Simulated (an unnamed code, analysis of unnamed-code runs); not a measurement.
# Li3VO4 (Pmn2_1): V_O (site 2), q = 0, part 2 of 2

Aim: the structure, spin and electronic states of V_O (site 2) in Li3VO4 (Pmn2_1) with charge 0. The model is a cell of 64 host atoms with 1 O taken out.

unnamed code; plane-wave PAW DFT, LDA; relaxation and single points of a defect supercell.

So far: Starting point; Relaxing the atoms, LDA.

## 3. Single point on the relaxed structure

Level of this step: plane-wave PAW DFT, LDA; single point of a neutral defect supercell on the structure relaxed with LDA (unnamed code).

This run also reports how far each state near the gap is spread.

Input file q0.point/input.yaml:

```yaml
crystal:
  checkpoint: "../q0.relax_smeared.run"
  host: checkpoint
basis:
  ecutwfc: 420
  xc_grid: 2
hamiltonian:
  xc: lda
kpoints:
  mp_grid: { grid: [1, 1, 1] }
scf:
  occupations: { method: fermi_dirac, width: 0.01 }
  max_iter: 100
output:
  forces: true
  eigenvalues: true
  charged_corrections:
    epsilon: [3.25, 3.13, 3.33]
    static_epsilon: [6.65, 6.29, 7.7]
    defect_position: [0.372657, 0.555013, 0.317644]
  eigenstates: { localisation: true }
  populations: true
  band_densities: [{ bands: [v1, v1] }, { bands: [c1, c1] }]
  write_density: true
  write_potential: true
  volumetric_format: npy
  elf: true
checkpoint:
  write: "../q0.point.run"
  compress: false
  write_wavefunctions: false
  write_every: 100000
```

Launch:

```bash
$ dft run input.yaml --threads 4 --pin off --max-ram 7536MiB --backend cpu --events-out ev --progress --plain --runs-dir out
```

Numbers of over 12 decimals in the logs are rounded to 6 here.

The log of the run:

```text
[...]
crystal.checkpoint: the structure is that of <dir>, a `relax` run, at its step 7: its result, under lda at a charge of 0 e; 63 atoms read, 0 with a starting moment; no density is read with it (checkpoint.read); crystal.structure_sha256 for this input is
[...]
Crystal: 63 atoms, lattice volume = 635.003 Å³
Basis set: ecut = 420 eV, 12421 PW (Γ), exchange–correlation on 128×128×128 points (8 copies of the dense FFT grid, shifted against one another)
Bands: 244, of which v1, the nominal top of the filled ones, is band 181 counted from 1 (180 counted from 0)
Symmetry: 1 space group operations
[...]
k-points: 1
[...]
SCF iter   1: F=—  HF=-45008.324964 eV  |F-HF|=—  |Δ(HF+E_count)|=         —  Δρ=1.89e-2  dr2=3.02e0  ethr=1.77e-3  ⟨swp⟩=5.0  Hψ=809  notcnv=0  defer=36
[...]
SCF iter  14: F=-45007.521350 eV  HF=-45007.521350 eV  |F-HF|=2.02e-8  |Δ(HF+E_count)|=   3.90e-8  Δρ=2.33e-6  dr2=4.27e-8  ethr=2.76e-11  ⟨swp⟩=11.0  Hψ=1570  notcnv=0
SCF 1 converged in 14 iterations: F = -45007.521350 eV  dr2 = 4.27e-8
[...]
SCF converged after 14 iterations
Free energy (F): -45007.521350 eV
[...]
Internal energy: -45007.521350 eV  (E = F + TS)
E sigma→0 (E₀):  -45007.521350 eV
Fermi energy:    6.710684 eV
[...]
--- Forces (eV/Å), atoms counted from 1 ---
  atom   1  Li    -0.00126305     0.00020678    -0.00052828
  atom   2  Li    -0.00097994    -0.00019769     0.00061147
  [... 2 atoms left out ...]
  atom   5  Li    -0.00074743    -0.00117363    -0.00138407
  [... 4 atoms left out ...]
  atom  10  Li     0.00203003    -0.00093486     0.00001872
  [... 6 atoms left out ...]
  atom  17  Li    -0.00023992    -0.00264861    -0.00067921
  [... 2 atoms left out ...]
  atom  20  Li    -0.00004237    -0.00075040    -0.00122018
  [... 9 atoms left out ...]
  atom  30  V     -0.00035283    -0.00038845    -0.00061038
  [... 13 atoms left out ...]
  atom  44  O     -0.00176541     0.00188443     0.00044916
  atom  45  O     -0.00014905    -0.00076115    -0.00075107
  [... 4 atoms left out ...]
  atom  50  O     -0.00090400    -0.00155551    -0.00153748
  [... 10 atoms left out ...]
  atom  61  O     -0.00001752     0.00186265    -0.00222743
  atom  62  O      0.00057296     0.00117492     0.00059673
  [... 1 atom left out ...]
  max |Σ_I F_I| component: 2.16e-5 eV/Å
--- Band table (eV) ---
[...]
--- Löwdin populations: 63 sites ---
  site symbol       q [e]
     0     Li      2.2675
     1     Li      2.2698
  [... 2 atoms left out ...]
     4     Li      2.3147
  [... 4 atoms left out ...]
     9     Li      2.3148
  [... 6 atoms left out ...]
    16     Li      2.2784
  [... 2 atoms left out ...]
    19     Li      2.3016
  [... 9 atoms left out ...]
    29      V     12.1289
  [... 13 atoms left out ...]
    43      O      6.8225
    44      O      6.8217
  [... 4 atoms left out ...]
    49      O      6.8217
  [... 10 atoms left out ...]
    60      O      6.7998
    61      O      6.8086
  [... 1 atom left out ...]
  spilling = 0.006529 (of n_electrons = 362.000000)
--- Band densities, each state counted as filled ---
  window                                       electrons  max residual (eV)  cut levels
  bands: [v1, v1]                               2.000000            4.2e-10           0
  bands: [c1, c1]                               2.000000             5.5e-6           0
```

Wall time 8.7 s (4 threads of Arm Neoverse V1, shared host); peak memory 0.77 GiB.

The column dr2 measures how far the density is from self-consistency, as an energy; F and HF (Harris–Foulkes) agree once it is small.

From eigenstates.tsv, first k-point; energies on the run's zero. The participation number counts the atoms that a state is spread over, of 63; bands count from 0.

| spin | band | energy (eV) | occupation | participation | largest share on | share |
| --- | --- | --- | --- | --- | --- | --- |
| both | 175 | 2.972 | 2.00 | 22.2 | O35 | 0.08 |
| both | 176 | 2.998 | 2.00 | 24.6 | O63 | 0.09 |
| both | 177 | 3.048 | 2.00 | 23.9 | O45 | 0.09 |
| both | 178 | 3.078 | 2.00 | 29.5 | O55 | 0.06 |
| both | 179 | 3.105 | 2.00 | 33.2 | O62 | 0.05 |
| both | 180 | 6.143 | 2.00 | 3.0 | V30 | 0.56 |
| both | 181 | 7.284 | 0.00 | 8.4 | V32 | 0.25 |
| both | 182 | 7.287 | 0.00 | 11.0 | V28 | 0.18 |
| both | 183 | 7.332 | 0.00 | 8.0 | V28 | 0.21 |
| both | 184 | 7.336 | 0.00 | 10.4 | V29 | 0.22 |
| both | 185 | 7.337 | 0.00 | 10.9 | V27 | 0.16 |

Under LDA at the zone centre alone, the highest filled state is spread over 3 of 63 atoms, and the lowest empty one, 1.14 eV above it, is spread over 8 of 63 atoms.

Valence electrons by atom (Löwdin), nearest atoms first, with the excess over far atoms of the same element, which can also hold differences between inequivalent host sites (the log counts sites from 0):

| atom | distance from the centre (Å) | electrons | excess |
| --- | --- | --- | --- |
| V30 | 1.90 | 12.129 | 0.422 |
| Li10 | 2.00 | 2.315 | 0.047 |
| Li5 | 2.01 | 2.315 | 0.047 |
| Li20 | 2.09 | 2.302 | 0.034 |
| O62 | 2.75 | 6.809 | 0.008 |
| O50 | 2.80 | 6.822 | 0.021 |
| O45 | 2.81 | 6.822 | 0.021 |
| Li17 | 2.90 | 2.278 | 0.011 |

Smooth density of the highest filled band in the bc plane at fractional x = 0.373, through the centre, with atoms of Li and O within 0.45 Å of it.

Values in Å⁻³, 13 rows by 16 columns, each cell a mean:
```
0.000 0.000 0.000 0.000 0.000 0.000 0.000 0.000 0.000 0.000 0.000 0.000 0.000 0.000 0.000 0.000
0.000 0.000 0.000 0.000 0.000 0.000 0.000 0.000 0.000 0.000 0.000 0.000 0.000 0.000 0.000 0.000
0.000 0.000 0.000 0.000 0.000 0.000 0.000 0.000 0.000 0.000 0.000 0.000 0.000 0.000 0.000 0.000
0.000 0.000 0.000 0.000 0.000 0.000 0.000 0.000 0.000 0.000 0.000 0.000 0.000 0.000 0.000 0.000
0.000 0.000 0.000 0.000 0.000 0.000 0.000 0.000 0.000 0.000 0.000 0.000 0.000 0.001 0.000 0.000
0.000 0.000 0.000 0.000 0.001 0.000 0.000 0.000 0.000 0.001 0.001 0.000 0.008 0.006 0.000 0.000
0.000 0.000 0.000 0.000 0.000 0.000 0.002 0.004 0.008 0.009 0.007 0.003 0.002 0.002 0.000 0.000
0.000 0.000 0.000 0.000 0.000 0.001 0.006 0.016 0.031 0.040 0.031 0.015 0.005 0.001 0.000 0.000
0.000 0.000 0.000 0.000 0.000 0.001 0.012 0.033 0.060 0.078 0.060 0.027 0.009 0.002 0.000 0.000
0.000 0.000 0.000 0.000 0.001 0.002 0.013 0.037 0.067 0.085 0.058 0.020 0.005 0.001 0.000 0.000
0.000 0.000 0.000 0.000 0.000 0.000 0.006 0.019 0.034 0.037 0.020 0.004 0.001 0.000 0.000 0.000
0.000 0.000 0.000 0.000 0.001 0.010 0.001 0.005 0.010 0.009 0.003 0.000 0.001 0.000 0.000 0.000
0.000 0.000 0.000 0.001 0.001 0.006 0.000 0.001 0.002 0.001 0.000 0.000 0.000 0.000 0.000 0.000
```
Columns run along b (9.5 Å), rows up along c (9.5 Å). Atoms in or near the plane, at fractional coordinates: Li at (0.13, 0.46), Li at (0.63, 0.96), Li at (0.37, 0.29), Li at (0.88, 0.79), Li at (0.13, 0.04), Li at (0.63, 0.55), Li at (0.38, 0.71), Li at (0.88, 0.21), O at (0.32, 0.08), O at (0.82, 0.59), O at (0.05, 0.82).

Smooth density of the lowest empty band in the bc plane at fractional x = 0.373, through the centre, with atoms of Li and O within 0.45 Å of it.

Ten steps, logarithmic in the rise over the least value, from '0' (-0.02 × 1e-3 Å⁻³) to '9' (4.39 × 1e-3 Å⁻³), each cell a mean:
```
135643221133111246565421001
246543221011122234566542100
268642223222333346788763111
589721134443334457899973134
996311256643344567899963556
772011467655345666788745666
311012588766467776677633444
111121589865688887666521332
223566479865789987655422222
346789855544689876443465322
456789972012467643113885102
355567762001233376334651211
343665543110011355433213321
332445664311001233332112212
434467886421000122222110113
345678997520100011122222223
455678997443211001123333223
566677875664321100134554434
777666763454321110135775555
898766652233322222126887567
999876541343222234544787668
898765536742112356786354457
776433248731012356887401235
334531145223101234676410123
```
Columns run along b (9.5 Å), rows up along c (9.5 Å). Atoms in or near the plane, at fractional coordinates: Li at (0.13, 0.46), Li at (0.63, 0.96), Li at (0.37, 0.29), Li at (0.88, 0.79), Li at (0.13, 0.04), Li at (0.63, 0.55), Li at (0.38, 0.71), Li at (0.88, 0.21), O at (0.32, 0.08), O at (0.82, 0.59), O at (0.05, 0.82).

ELF in the bc plane at fractional x = 0.373, through the centre, with atoms of Li and O within 0.45 Å of it. It is the smooth field of the valence electrons, not physical close to the nuclei.

Ten even steps from '0' (0.01) to '9' (0.97), each cell a mean:
```
001101466411232049810000000
343310011002566215200000001
788741000014777400023210015
866862000014676300134200027
746861000000143100133015227
888730000055100000010047217
665300010289200000000001004
111001453022012210002443100
000014776200034310037887510
000015777400133100068778620
000001565200010154068778620
000351011000000485058887310
311793000000000020035653113
641230000000011000001110146
762001231000147775200000267
752002431000279998410000257
320002310440189998410000002
000001103960179985100002630
000000000200146642000005970
222000133321012210024411310
442001578863000000257751002
320003787874100000267762002
102304876874000000036641001
017703788751000015301210000
```
Columns run along b (9.5 Å), rows up along c (9.5 Å). Atoms in or near the plane, at fractional coordinates: Li at (0.13, 0.46), Li at (0.63, 0.96), Li at (0.37, 0.29), Li at (0.88, 0.79), Li at (0.13, 0.04), Li at (0.63, 0.55), Li at (0.38, 0.71), Li at (0.88, 0.21), O at (0.32, 0.08), O at (0.82, 0.59), O at (0.05, 0.82).

From the caveats of place-levels on the LDA run of this state at the zone centre alone, each cut to its opening words:

- charge 0: its only k-point is the zone centre, where a defect's energies can be off by tenths of an eV or more
- charge 0: the far atoms show a dipole or second moment of the defect's charge, for which the correction takes or leaves out 0.062 eV: further moments aren't read, and [...]

## 4. Summary of results

| Item | Value |
| --- | --- |
| charge | 0 |
| total moment | none, the run has no spin polarisation |
| energy gained in the first finished relaxation of this state as set up | 3.28 eV, from the randomly displaced start |
| largest displacement from the ideal sites | 0.20 Å |
| atoms nearest to the centre | V 1.90, Li 2.00, Li 2.01, Li 2.09, O 2.75, O 2.80, O 2.81 Å |
| highest filled state at the first k-point | spread over 3 of 63 atoms |
| lowest empty state at the first k-point | 1.14 eV above it, spread over 8 of 63 atoms |

At charge 0 the cell relaxes by 3.28 eV from its start (a figure that depends in part on that start) in its first finished relaxation; after the last one (LDA) atoms stand up to 0.20 Å from the ideal sites; at the first k-point the highest filled state is spread over 3 of 63 atoms and the lowest empty one lies 1.14 eV above it. place-levels (LDA) holds charge 0 at 0 μB, and puts (+1/0) at 2.65 eV above the valence top, with a gap of 4.10 eV. The energy fell by 3.283 eV from the randomly displaced start; against the sites as typed, V30 ends farthest off, by 0.20 Å, once the mean shift is taken out. Keep in mind: sampling at the zone centre alone can move energies of charged and open-shell states by tenths of an eV or more in cells of this size; LDA makes the gap too small and tends to spread out bound carriers.

[Logs are printed without paths, hosts, clocks, repeated set-up lines and the standing remarks that a program may print on its own settings, such as how far it seeks lower states.]

[Hosts, paths, dates, database ids (printed as entryN), source tags and the programs' standing remarks are cut or masked in the printed files.]

[A defect's name tells the site on which it was built; relaxed atoms can leave that site.]

[For some hosts the program warned that the k-mesh of the response run may be too coarse for force constants and the static dielectric constant; such warnings are not shown here.]
